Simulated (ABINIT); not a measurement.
# How the form of the self-energy moves the gap of In2S3 (R-3c), part 2 of 2

How much does the gap of In2S3 (R-3c) depend on the approximation to the self-energy?

ABINIT 10.8.3; PBEsol and many-body steps on it, plane waves. Known limits of the many-body steps: not at the basis limit; exchange with frozen shells missing; mesh may overstate the screening; no spin-orbit coupling; coarse k mesh.

So far. Step 5 (G0W0, Hybertsen-Louie plasmon pole): Against G0W0 in ABINIT (2×2×2 mesh, 346 bands, screening to 152.4 eV, Godby-Needs plasmon pole), the gap moves by +0.009 eV. Step 6 (G0W0, von der Linden-Horsch plasmon pole): Against G0W0 in ABINIT (2×2×2 mesh, 346 bands, screening to 152.4 eV, Godby-Needs plasmon pole), the gap moves by −0.006 eV.

## 7. G0W0, Engel-Farid plasmon pole

Level of this step: G0W0 on PBEsol, plane waves, norm-conserving pseudopotentials (ABINIT).

Input file run.abi:

```
acell 3*1.0 Angstrom
rprim 
  3.280500000020 1.893997558088 5.856666666700
  -3.280500000020 1.893997558088 5.856666666700
  0.000000000000 -3.787995116177 5.856666666700
ntypat 2
znucl 49 16
natom 10
typat 1 1 1 1 2 2 2 2 2 2
xred 
  0.355000000000 0.355000000000 0.355000000000
  0.145000000000 0.145000000000 0.145000000000
  0.645000000000 0.645000000000 0.645000000000
  0.855000000000 0.855000000000 0.855000000000
  0.560000000000 0.940000000000 0.250000000000
  0.250000000000 0.560000000000 0.940000000000
  0.940000000000 0.250000000000 0.560000000000
  0.440000000000 0.060000000000 0.750000000000
  0.750000000000 0.440000000000 0.060000000000
  0.060000000000 0.750000000000 0.440000000000
pp_dirpath "pseudos"
pseudos "In.upf, S.upf"
ecut 31
ngkpt 2 2 2
nshiftk 1
shiftk 0 0 0
kptopt 1
chksymbreak 0
istwfk *1
occopt 1
irdwfk 1
optdriver 4
nband 346
gwcalctyp 0
ecutsigx 31
symsigma 1
nkptgw 2
kptgw 
  0.5000000000 0.0000000000 0.0000000000
  0.0000000000 0.0000000000 0.0000000000
bdgw 
  43 46
  43 46
ecuteps 5.6
irdscr 1
ppmodel 4
indata_prefix "in"
outdata_prefix "out"
tmpdata_prefix "tmp"
```

The run is started by

```sh
> OMP_NUM_THREADS=1 mpirun -n 8 abinit run.abi > log
```

Numbers of over 12 decimals in the logs are rounded to 6 here.

The program printed:

```text
.Version 10.8.3 of ABINIT. v10.8.2 released Aug 2026.

 Symmetries : space group R-3 c (#167); Bravais hR (rhombohedral)
[... echo of the input left out ...]
== DATASET  1 ==================================================================
-   mpi_nproc: 8, omp_nthreads: 1 (-1 if OMP is not activated)

--- !DatasetInfo
iteration_state: {dtset: 1, }
dimensions: {natom: 10, nkpt: 4, mband: 346, nsppol: 1, nspinor: 1, nspden: 1, mpw: 12219, }
cutoff_energies: {ecut:  31.0, pawecutdg:  -1.0, }
[...]
Band     E0 <VxcDFT>   SigX SigC(E0)      Z dSigC/dE  Sig(E)    E-E0       E
[...]
45   4.783 -12.975  -9.150  -3.691   0.807  -0.239 -12.867   0.109   4.892
       46   6.558 -12.534  -9.099  -3.288   0.796  -0.257 -12.417   0.117   6.675

== END DATASET(S) ==============================================================
================================================================================

 -outvars: echo values of variables after computation  --------
           etotal      0.0000000000E+00
            nband         346
             nkpt           4
          spgroup         167
 [... the other variables as echoed above ...]

 Calculation completed.
```

Wall time 29 s (8 MPI ranks of AMD EPYC 9R45, shared host); peak memory 4.7 GiB.

This step gave:

```yaml
g0w0_gap_on_the_points_computed: 1.002 eV
starting_gap_on_the_mesh: 0.6106 eV
k_of_the_valence_top: 0.5, 0, 0
k_of_the_conduction_bottom: 0, 0, 0
least_direct_g0w0_gap_on_the_computed_points: 1.144 eV
```

Against G0W0 in ABINIT (2×2×2 mesh, 346 bands, screening to 152.4 eV, Godby-Needs plasmon pole), the gap moves by −0.078 eV.

## 8. One-shot SEX

This step: one-shot SEX on PBEsol, plane waves, norm-conserving pseudopotentials.

Edit run.abi of step 7 so:

```diff
@@ -33,3 +33,3 @@
 nband 346
-gwcalctyp 0
+gwcalctyp 6
 ecutsigx 31
@@ -45,3 +45,2 @@
 irdscr 1
-ppmodel 4
 indata_prefix "in"
```

The program printed:

```text
.Version 10.8.3 of ABINIT. v10.8.2 released Aug 2026.

 Symmetries : space group R-3 c (#167); Bravais hR (rhombohedral)
[... echo of the input left out ...]
== DATASET  1 ==================================================================
-   mpi_nproc: 8, omp_nthreads: 1 (-1 if OMP is not activated)

--- !DatasetInfo
iteration_state: {dtset: 1, }
dimensions: {natom: 10, nkpt: 4, mband: 346, nsppol: 1, nspinor: 1, nspden: 1, mpw: 12219, }
cutoff_energies: {ecut:  31.0, pawecutdg:  -1.0, }
[...]
Band     E0 <VxcDFT>   SigX SigC(E0)      Z dSigC/dE  Sig(E)    E-E0       E
[...]
45   4.783 -12.975  -9.150   4.731   1.000   0.000  -4.419   8.556  13.339
       46   6.558 -12.534  -9.099   5.192   1.000   0.000  -3.907   8.627  15.185

== END DATASET(S) ==============================================================
================================================================================

 -outvars: echo values of variables after computation  --------
           etotal      0.0000000000E+00
            nband         346
             nkpt           4
          spgroup         167
 [... the other variables as echoed above ...]

 Calculation completed.
```

Wall time 4.5 s (8 MPI ranks); peak memory 3 GiB; 35 s of CPU time.

This step gave:

```yaml
quasiparticle_gap_on_the_points_computed: 0.593 eV
starting_gap_on_the_mesh: 0.6106 eV
k_of_the_valence_top: 0.5, 0, 0
k_of_the_conduction_bottom: 0, 0, 0
least_direct_quasiparticle_gap_on_the_computed_points: 0.7410 eV
```

Against G0W0 in ABINIT (2×2×2 mesh, 346 bands, screening to 152.4 eV, Godby-Needs plasmon pole), the gap moves by −0.487 eV.

## 9. One-shot COHSEX

This step: one-shot COHSEX on PBEsol, plane waves, norm-conserving pseudopotentials.

Edit run.abi of step 8 so:

```diff
@@ -33,3 +33,3 @@
 nband 346
-gwcalctyp 6
+gwcalctyp 7
 ecutsigx 31
```

The program printed:

```text
.Version 10.8.3 of ABINIT. v10.8.2 released Aug 2026.

 Symmetries : space group R-3 c (#167); Bravais hR (rhombohedral)
[... echo of the input left out ...]
== DATASET  1 ==================================================================
-   mpi_nproc: 8, omp_nthreads: 1 (-1 if OMP is not activated)

--- !DatasetInfo
iteration_state: {dtset: 1, }
dimensions: {natom: 10, nkpt: 4, mband: 346, nsppol: 1, nspinor: 1, nspden: 1, mpw: 12219, }
cutoff_energies: {ecut:  31.0, pawecutdg:  -1.0, }
[...]
Band     E0 <VxcDFT>   SigX SigC(E0)      Z dSigC/dE  Sig(E)    E-E0       E
[...]
45   4.783 -12.975  -9.150  -5.489   1.000   0.000 -14.639  -1.664   3.119
       46   6.558 -12.534  -9.099  -5.098   1.000   0.000 -14.197  -1.663   4.895

== END DATASET(S) ==============================================================
================================================================================

 -outvars: echo values of variables after computation  --------
           etotal      0.0000000000E+00
            nband         346
             nkpt           4
          spgroup         167
 [... the other variables as echoed above ...]

 Calculation completed.
```

Elapsed: 4.6 s, on 8 MPI ranks; peak memory 3 GiB; 35 s of CPU time.

This step gave:

```yaml
quasiparticle_gap_on_the_points_computed: 1.432 eV
starting_gap_on_the_mesh: 0.6106 eV
k_of_the_valence_top: 0.5, 0, 0
k_of_the_conduction_bottom: 0, 0, 0
least_direct_quasiparticle_gap_on_the_computed_points: 1.579 eV
```

Against G0W0 in ABINIT (2×2×2 mesh, 346 bands, screening to 152.4 eV, Godby-Needs plasmon pole), the gap moves by +0.352 eV.

## 10. One-shot Hartree-Fock

This step: one-shot Hartree-Fock on PBEsol, plane waves, norm-conserving pseudopotentials.

Edit run.abi of step 9 so:

```diff
@@ -32,4 +32,4 @@
 optdriver 4
-nband 346
-gwcalctyp 7
+nband 48
+gwcalctyp 5
 ecutsigx 31
@@ -43,4 +43,4 @@
   43 46
-ecuteps 5.6
-irdscr 1
+ixc_sigma 40
+fftgw 31
 indata_prefix "in"
```

The program printed:

```text
.Version 10.8.3 of ABINIT. v10.8.2 released Aug 2026.

 Symmetries : space group R-3 c (#167); Bravais hR (rhombohedral)
[... echo of the input left out ...]
== DATASET  1 ==================================================================
-   mpi_nproc: 8, omp_nthreads: 1 (-1 if OMP is not activated)

--- !DatasetInfo
iteration_state: {dtset: 1, }
dimensions: {natom: 10, nkpt: 4, mband: 48, nsppol: 1, nspinor: 1, nspden: 1, mpw: 12219, }
cutoff_energies: {ecut:  31.0, pawecutdg:  -1.0, }
[...]
Band     E0 <VxcDFT>   SigX SigC(E0)      Z dSigC/dE  Sig(E)    E-E0       E
[...]
45   4.783 -12.975  -9.150   0.000   1.000   0.000  -9.150   3.825   8.608
       46   6.558 -12.534  -9.099   0.000   1.000   0.000  -9.099   3.435   9.993

== END DATASET(S) ==============================================================
================================================================================

 -outvars: echo values of variables after computation  --------
           etotal      0.0000000000E+00
            nband          48
             nkpt           4
          spgroup         167
 [... the other variables as echoed above ...]

 Calculation completed.
```

The job ended after 3.5 s (8 MPI ranks; peak memory 2.5 GiB).

This step gave:

```yaml
quasiparticle_gap_on_the_points_computed: 6.668 eV
starting_gap_on_the_mesh: 0.6106 eV
k_of_the_valence_top: 0.5, 0, 0
k_of_the_conduction_bottom: 0, 0, 0
least_direct_quasiparticle_gap_on_the_computed_points: 6.879 eV
```

Against G0W0 in ABINIT (2×2×2 mesh, 346 bands, screening to 152.4 eV, Godby-Needs plasmon pole), the gap moves by +5.588 eV.

## 11. The runs together

Times are wall times on 8 MPI ranks of AMD EPYC 9R45, shared host, good to a factor of about two. A run's time includes the screening step that it read.

```
                                     run   mesh  bands  screening cutoff (eV)  DFT gap (eV)  gap on the mesh (eV)  direct (eV)  ε∞ used     time
          G0W0, Godby-Needs plasmon pole  2×2×2    346                  152.4         0.611                 1.080        1.214    41.70  3.3 min
      G0W0, Hybertsen-Louie plasmon pole  2×2×2    346                  152.4         0.611                 1.089        1.222    41.70  3.3 min
G0W0, von der Linden-Horsch plasmon pole  2×2×2    346                  152.4         0.611                 1.074        1.223    41.70  2.9 min
          G0W0, Engel-Farid plasmon pole  2×2×2    346                  152.4         0.611                 1.002        1.144    41.70    3 min
                            one-shot SEX  2×2×2    346                  152.4         0.611                 0.593        0.741    41.70  2.6 min
                         one-shot COHSEX  2×2×2    346                  152.4         0.611                 1.432        1.579    41.70  2.6 min
                   one-shot Hartree-Fock  2×2×2      -                      -         0.611                 6.668        6.879        -    3.5 s
```

## 12. Outcome

| Item | Value |
| --- | --- |
| G0W0, Godby-Needs plasmon pole | 1.080 eV |
| G0W0, Hybertsen-Louie plasmon pole | 1.089 eV |
| G0W0, von der Linden-Horsch plasmon pole | 1.074 eV |
| G0W0, Engel-Farid plasmon pole | 1.002 eV |
| one-shot SEX | 0.593 eV |
| one-shot COHSEX | 1.432 eV |
| one-shot Hartree-Fock | 6.668 eV |
| known limits | not at the basis limit; exchange with frozen shells missing; mesh may overstate the screening; no spin-orbit coupling; coarse k mesh |

G0W0, Hybertsen-Louie plasmon pole: +0.009 eV against G0W0, Godby-Needs plasmon pole. G0W0, von der Linden-Horsch plasmon pole: −0.006 eV against G0W0, Godby-Needs plasmon pole. G0W0, Engel-Farid plasmon pole: −0.078 eV against G0W0, Godby-Needs plasmon pole. One-shot SEX: −0.487 eV against G0W0, Godby-Needs plasmon pole. One-shot COHSEX: +0.352 eV against G0W0, Godby-Needs plasmon pole. One-shot Hartree-Fock: +5.588 eV against G0W0, Godby-Needs plasmon pole. Bare exchange alone opens the gap to 6.67 eV; against G0W0, correlation takes back 5.59 eV. Static COHSEX lies above G0W0: it lacks the factor Z and overstates the Coulomb hole of the filled states. Bands and cutoff are finite, so the gap is not at the basis limit. The miss can reach some tenths of an eV and take either sign; the mesh is an error of its own. In the G0W0 runs levels were corrected at 2 k points alone, so a gap called «on the mesh» is the least over those, and an edge elsewhere would be missed. The 2×2×2 mesh is coarse for this cell, which bears on the long-range parts of exchange and screening. The norm-conserving file of at least one element keeps a d shell over frozen s and p shells of the same row. Exchange with those shells is missing from the self-energy, an error of 0.3 to 0.9 eV in cases checked, whose sign depends on which edge lies on those atoms. For the PBEsol start: The RPA ε∞ on this mesh reaches over 25; with a narrow direct gap a coarse mesh can overstate it, and the correction is then too small. The many-body steps are scalar-relativistic: spin-orbit coupling is not in them.

[Paths, hosts, dates, memory and timing lines, banners, echoed tables and standing remarks are left out of the program output.]

[Logs are printed without paths, hosts, clocks, repeated set-up lines and the standing remarks that a program may print on its own settings, such as how far it seeks lower states.]

[Runs of the session that timed out or met a known fault of the program may be left out.]

[Hosts, paths, dates, database ids (printed as entryN), source tags and the programs' standing remarks are cut or masked in the printed files.]

[G0W0 gaps are taken among the corrected bands and points alone; a level outside them can change the order at an edge.]

[Where the unnamed code stands beside ABINIT at settings called matched, ABINIT's density can come from a denser mesh and the files from another edition; pairs whose starting gaps differed by over 0.03 eV were left out, so agreement reads better than it is.]
